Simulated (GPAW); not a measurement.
# GdAl2: two couplings from three orders, and a test

Aim: get Heisenberg couplings of GdAl2 from the energies of collinear orders, with pencil and paper, and test them on an order left out of the fit.

Main program and level: GPAW 26.7.0; PBE with U = 6 eV on Gd f; plane waves with GPAW's PAW setups, scalar-relativistic.

**1. The starting structure**

It takes space group Fd-3m (No. 227, cubic). The conventional cell has a = 7.884 Å, b = 7.884 Å, c = 7.884 Å, α = 90.00°, β = 90.00°, γ = 90.00°. Nearest to Gd lie 12 Al at 3.27 Å and 4 Gd at 3.41 Å. Nearest to Al lie 6 Al at 2.79 Å and 6 Gd at 3.27 Å. Farther neighbours are not listed.

The cell comes from a database of computed structures and need not be the stable phase.

**2. The parallel order**

All energies count from this run. A Hubbard U of customary size acts on the open shell; it was not fitted to this crystal.

Contents of order1.py:

```python
import json
import numpy as np
from ase import Atoms
from ase.parallel import paropen, parprint
from gpaw import GPAW

atoms = Atoms(['Gd', 'Gd', 'Al', 'Al', 'Al', 'Al'],
    cell=[[0.0, 3.94219391, 3.94219391],
         [3.94219391, 0.0, 3.94219391],
         [3.94219391, 3.94219391, 0.0]],
    scaled_positions=[[0.5, 0.5, 0.5],
         [0.75, 0.75, 0.75],
         [0.125, 0.125, 0.125],
         [0.625, 0.125, 0.125],
         [0.125, 0.625, 0.125],
         [0.125, 0.125, 0.625]],
    pbc=True,
    magmoms=[7.0, 7.0, 0.0, 0.0, 0.0, 0.0])
atoms.calc = GPAW(mode={'name': 'pw', 'ecut': 700},
    xc='PBE',
    kpts={'size': (8, 8, 8), 'gamma': True},
    occupations={'name': 'fermi-dirac', 'width': 0.05},
    convergence={'density': 1e-05, 'energy': 1e-05},
    maxiter=200,
    setups={'Gd': ':f,6.0'},
    symmetry={'tolerance': 1e-4},
    txt='order1.txt')
e = atoms.get_potential_energy(force_consistent=True)
res = {'free_energy': e, 'energy_sigma0': atoms.get_potential_energy(), 'fermi_energy': atoms.calc.get_fermi_level()}
res['moments'] = atoms.get_magnetic_moments().tolist()
res['total'] = atoms.get_magnetic_moment()
parprint('site moments (muB):', np.round(res['moments'], 3))
parprint(f"total moment: {res['total']:.3f} muB")
parprint(f'free energy: {e:.6f} eV')
atoms.calc.write('order1.gpw')
with paropen('results.json', 'w') as f:
    json.dump(res, f)
```

Command:

```
OMP_NUM_THREADS=1 mpirun -n 4 gpaw python order1.py > order1.log
```

Log:

```text
site moments (muB): [ 7.067  7.067 -0.016 -0.016 -0.016 -0.016]
total moment: 14.940 muB
free energy: -45.409573 eV

--- order1.txt ---
Input parameters:
  mode=PW(ecut=700),
  convergence={'density': 1e-05, 'energy': 1e-05},
  kpts=MonkhorstPack(size=(8, 8, 8), gamma=True),
  maxiter=200,
  occupations=Occupations(name='fermi-dirac', width=0.05),
  setups={'Gd': ':f,6.0'},
  symmetry=Symmetry(tolerance=0.0001),
[...]
|         20 |         1.030 |     1.000 |        11.507 |     0.000 |
[...]
|         30 |         6.129 |     1.000 |        12.385 |     0.000 |
|         31 |         6.129 |     1.000 |        12.385 |     0.000 |
|         32 |         8.928 |     0.000 |        12.408 |     0.000 |
|        ... |               |           |               |           |
|         41 |        14.696 |     0.000 |        15.784 |     0.000 |

No gap
No difference between direct/indirect transitions

[key lines of the parts left out:]
Free energy:     -45.409573
Converged in 19 steps
dipole moment: (-15.249124, -15.249124, -15.249124)  # |e|*Ang
Fermi level: 8.512
```

Wall time 2.7 min (4 MPI ranks of Intel Xeon 6975P-C (Granite Rapids), shared host); peak memory 1.4 GiB.

Spin moment in the augmentation sphere by atom:

| atom | spin moment in the augmentation sphere (μB) |
| --- | --- |
| Gd1 | 7.07 |
| Gd2 | 7.07 |
| Al3 | -0.02 |
| Al4 | -0.02 |
| Al5 | -0.02 |
| Al6 | -0.02 |

Read from the output:

```
magnetization : 14.94 μB
final state   : ferromagnetic
```

After 19 cycles the largest moment stands at 7.07 μB.

**3. The orders used for the fit**

The other orders were run with the same settings, on meshes that hold the same points. Free energies (smearing 0.05 eV, its entropy term included) are divided by the number of Gd atoms; q is in fractions of the reciprocal vectors of the first run's cell.

| order | atoms | mesh | free energy (eV) | eV per Gd | largest moment (μB) |
| --- | --- | --- | --- | --- | --- |
| F ++ | 6 | 8×8×8 | -45.4096 | -22.7048 | 7.07 |
| AF +- | 6 | 8×8×8 | -45.3332 | -22.6666 | 7.02 |
| AF q=(0,0,1/2) +--+ | 12 | 8×8×4 | -90.6516 | -22.6629 | 7.01 |

**4. Counting neighbours**

With E = −Σ J e_i·e_j over ordered pairs of unit vectors, turning a neighbour from parallel to opposed costs 2J a Gd atom. So an order lies 2 Σ n J over the parallel one, n being the opposed neighbours in each shell.

| shell | distance (Å) | neighbours | opposed in AF +- | opposed in AF q=(0,0,1/2) +--+ | opposed in AF q=(0,0,1/2) +-+- |
| --- | --- | --- | --- | --- | --- |
| J1 | 3.41 | 4 | 4 | 3 | 1 |
| J2 | 5.58 | 12 | 0 | 6 | 6 |
| J3 | 6.54 | 12 | 12 | 3 | 9 |

Only J1 and J2 are kept.

**5. Solving**

```
2 × 4 × J1 = +38.17 meV    (AF +-)
2 × 3 × J1 + 2 × 6 × J2 = +41.90 meV    (AF q=(0,0,1/2) +--+)
J1 = +4.77 meV
J2 = +1.11 meV
```

**6. The test**

The couplings now give the orders that were left out:

```
2 × 1 × (+4.77) + 2 × 6 × (+1.11) = +22.86 meV    (AF q=(0,0,1/2) +-+-)
```

The runs themselves:

| order | atoms | mesh | free energy (eV) | eV per Gd | largest moment (μB) | over the parallel order (meV) | foretold (meV) |
| --- | --- | --- | --- | --- | --- | --- | --- |
| AF q=(0,0,1/2) +-+- | 12 | 8×8×4 | -90.7531 | -22.6883 | 7.06 | +16.52 | +22.86 |

**7. What came out**

```yaml
j1_gd_gd_at_3p41_a: 4.77 meV
j2_gd_gd_at_5p58_a: 1.11 meV
largest_miss_on_the_orders_left_out: 6.3 meV
```

The model misses the order left out by 6.3 meV, 15 % of the span of the orders, so it holds only roughly. The first dropped shell that the test feels is J3 at 6.54 Å. The site moments spread by 0.75 % over the orders. In a metal couplings reach far, and the mesh was not tested. The couplings are effective ones: further shells with opposed neighbours are folded into them or show in the miss. No mean-field temperature is given: it needs a model that holds, an unfrustrated order and couplings in all three dimensions. 1 further start of the session is not used here: unfinished, off the typed pattern, on another mesh, or unable to test the next shell. The f shell is half filled, so the spin-only picture is fair.

[Logs and program files are shortened in this print: banners, set-up blocks, solver, clock and traceback lines can be left out without a mark of their own.]

[Logs are printed without paths, hosts, clocks, repeated set-up lines and the standing remarks that a program may print on its own settings, such as how far it seeks lower states.]

[Hosts, paths, dates, database ids (printed as entryN), source tags and the programs' standing remarks are cut or masked in the printed files.]

[Where a cell is said to come from a database of computed structures, the database is the Materials Project.]
